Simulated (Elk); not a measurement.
# Collinear magnetic orders of FeP with Elk

A self-consistent run ends on one state, which hangs on the start. Several orders of FeP are started in Elk and their energies compared.

Program: Elk 11.2.3 (patched build). Level of theory: PBE; all-electron APW+lo, Dirac cores, scalar-relativistic bands. Results are calculated unless marked as measured.

The experiments to compare with:

“Anisotropic hyperfine interactions in FeP studied by 57Fe Mossbauer spectroscopy and 31P NMR” (2015, arxiv:1509.06953) quotes from earlier work for FeP, MnP-type orthorhombic, helimagnetic (earlier literature work): moment (Fe1 moment in the two-site helical model) 0.37 μB [literature value from one of two magnetic models that the neutron data could not …].

This is a report of a sequence of runs, with most program output left out.

## 1. The starting structure

The structure is orthorhombic, space group Pnma (No. 62). The conventional cell has a = 5.187 Å, b = 3.093 Å, c = 5.793 Å, α = 90.00°, β = 90.00°, γ = 90.00°. Fe has 6 P at 2.26 to 2.35 Å nearest. Nearest to P lie 6 Fe at 2.26 to 2.35 Å. Farther neighbours are not listed.

## 2. Order 1, typed as ferro ++++

The parallel start comes first: it fits the smallest cell, keeps the most symmetry and shows whether parallel moments form.

The last three numbers of an atom's line are a seed field in its sphere. It points against the wanted moment and shrinks by the factor reducebf each loop.

The input, elk.in:

```
tasks
  0
  33
  73

xctype
  20

rgkmax
  7.0

nempty
  8

swidth
  0.001837

reducebf
  0.5

epsengy
  1e-05

maxscl
  100

lmaxi
  3

spinpol
  .true.

sppath
  './'

avec
  9.80200940843 0.00000000000 0.00000000000
  0.00000000000 5.84492290347 0.00000000000
  0.00000000000 0.00000000000 10.94718343996

atoms
  2
  'Fe.in'
  4
  0.9950000000 0.7500000000 0.2000000000   0.000000 0.000000 -0.140000
  0.0050000000 0.2500000000 0.8000000000   0.000000 0.000000 -0.140000
  0.5050000000 0.2500000000 0.7000000000   0.000000 0.000000 -0.140000
  0.4950000000 0.7500000000 0.3000000000   0.000000 0.000000 -0.140000
  'P.in'
  4
  0.8100000000 0.7500000000 0.5700000000   0.000000 0.000000 0.000000
  0.1900000000 0.2500000000 0.4300000000   0.000000 0.000000 0.000000
  0.6900000000 0.2500000000 0.0700000000   0.000000 0.000000 0.000000
  0.3100000000 0.7500000000 0.9300000000   0.000000 0.000000 0.000000

ngridk
  6 10 6

plot3d
  0 0 0
  1 0 0
  0 1 0
  0 0 1
  26 16 29
```

Run with:

```
> OMP_NUM_THREADS=4 elk
```

Run time: 20 min. Hardware: 4 threads of Arm Neoverse V1, shared host; peak memory 0.61 GiB.

Spin moment in the muffin-tin sphere by atom:

```tsv
atom	spin moment in the muffin-tin sphere (μB)
Fe1	0.460
Fe2	0.460
Fe3	0.460
Fe4	0.460
P5	-0.022
P6	-0.022
P7	-0.022
P8	-0.022
```

Read from the output:

```yaml
density_of_states_at_the_fermi_level: 3.685 states/eV/cell
moment_between_the_spheres: -0.05060 μB
magnetization: 1.703 μB
final_state: ferromagnetic
```

After 20 cycles the largest moment stands at 0.460 μB.

## 3. Start 2: antiferro +--+

An opposed order shows whether the pairs that it reverses prefer unlike signs.

Edit elk.in of step 2 so:

```diff
@@ -2,4 +2,2 @@
   0
-  33
-  73
 
@@ -45,4 +43,4 @@
   0.9950000000 0.7500000000 0.2000000000   0.000000 0.000000 -0.140000
-  0.0050000000 0.2500000000 0.8000000000   0.000000 0.000000 -0.140000
-  0.5050000000 0.2500000000 0.7000000000   0.000000 0.000000 -0.140000
+  0.0050000000 0.2500000000 0.8000000000   0.000000 0.000000 0.140000
+  0.5050000000 0.2500000000 0.7000000000   0.000000 0.000000 0.140000
   0.4950000000 0.7500000000 0.3000000000   0.000000 0.000000 -0.140000
@@ -57,8 +55 @@
   6 10 6
-
-plot3d
-  0 0 0
-  1 0 0
-  0 1 0
-  0 0 1
-  26 16 29
```

Run with:

```
> OMP_NUM_THREADS=4 elk
```

Elapsed: 18 min, on 4 threads; peak memory 0.6 GiB.

Spin moment in the muffin-tin sphere by atom:

```tsv
atom	spin moment in the muffin-tin sphere (μB)
Fe1	0.608
Fe2	-0.608
Fe3	-0.608
Fe4	0.608
P5	-0.001
P6	0.001
P7	0.001
P8	-0.001
```

Numbers from this step:

```yaml
density_of_states_at_the_fermi_level: 1.998 states/eV/cell
moment_between_the_spheres: 0 μB
magnetization: 0 μB
final_state: antiferromagnetic
```

It lies 15.1 meV a seeded atom under the first start, and its largest moment is 0.608 μB against 0.460 μB.

## 4. Run 3 (no spin polarisation)

This run holds no moments, which gives a state to set the others against.

Edit elk.in of step 3 so:

```diff
@@ -15,5 +15,2 @@
 
-reducebf
-  0.5
-
 epsengy
@@ -26,5 +23,2 @@
   3
-
-spinpol
-  .true.
 
@@ -42,6 +36,6 @@
   4
-  0.9950000000 0.7500000000 0.2000000000   0.000000 0.000000 -0.140000
-  0.0050000000 0.2500000000 0.8000000000   0.000000 0.000000 0.140000
-  0.5050000000 0.2500000000 0.7000000000   0.000000 0.000000 0.140000
-  0.4950000000 0.7500000000 0.3000000000   0.000000 0.000000 -0.140000
+  0.9950000000 0.7500000000 0.2000000000   0.000000 0.000000 0.000000
+  0.0050000000 0.2500000000 0.8000000000   0.000000 0.000000 0.000000
+  0.5050000000 0.2500000000 0.7000000000   0.000000 0.000000 0.000000
+  0.4950000000 0.7500000000 0.3000000000   0.000000 0.000000 0.000000
   'P.in'
```

Run with:

```
> OMP_NUM_THREADS=4 elk
```

Wall time 2.1 min (4 threads); peak memory 0.31 GiB; 8.3 min of CPU time.

Numbers from this step:

* density of states at the Fermi level: 8.617 states/eV/cell
* final state: non-magnetic (no spin polarisation)

It lies 26.7 meV a seeded atom over the first start.

## 5. The states side by side

These are free energies at a smearing of 0.05 eV, so its entropy term is in the differences. They are divided by the number of seeded atoms, so that cells of unlike size compare.

Orders:

```tsv
start	final state	typed order kept	energy over the lowest (meV a seeded atom)	largest sphere moment (μB)	net moment (μB a primitive cell)	DOS at the Fermi level (states/eV a primitive cell)	mesh matched	CPU time (s)
ferro ++++	ferromagnetic	yes	15.09	0.4603	1.703	3.685	yes	4683
antiferro +--+	antiferromagnetic	yes	0	0.6082	0	1.998	yes	4403
no spin polarisation	non-magnetic	-	41.77	0	0	8.617	yes	495.4
```

## 6. What came out

```
lowest state found                 : antiferromagnetic (typed antiferro +--+)
largest site moment                : 0.608 μB
next state                         : ferromagnetic, 15.1 meV a seeded atom higher
energy gained by spin polarisation : 41.8 meV a seeded atom
```

The lowest state found is antiferromagnetic, reached from the start antiferro +--+, with moments up to 0.608 μB. The next state costs 15 meV a seeded atom. Only 3 starts are shown; other collinear patterns, canted and longer-period orders are not. Computed site moments are spin alone, inside the muffin-tin sphere; measured ones also hold the orbital part and what lies outside the sphere, and fluctuations can lower them.

Comparison with the measured values:

```
        quantity  measured             PBE
moment (Fe) (μB)      0.37  0.61 (+64.4 %)
```

Measured values from arxiv:1509.06953 (2015).

How well it matches: The moment is off by +64.4 %. No cell relaxation is part of this session.

[Logs and program files are shortened in this print: banners, set-up blocks, solver, clock and traceback lines can be left out without a mark of their own.]

[Logs are printed without paths, hosts, clocks, repeated set-up lines and the standing remarks that a program may print on its own settings, such as how far it seeks lower states.]

[Hosts, paths, dates, database ids (printed as entryN), source tags and the programs' standing remarks are cut or masked in the printed files.]

[Where a cell is said to come from a database of computed structures, the database is the Materials Project.]
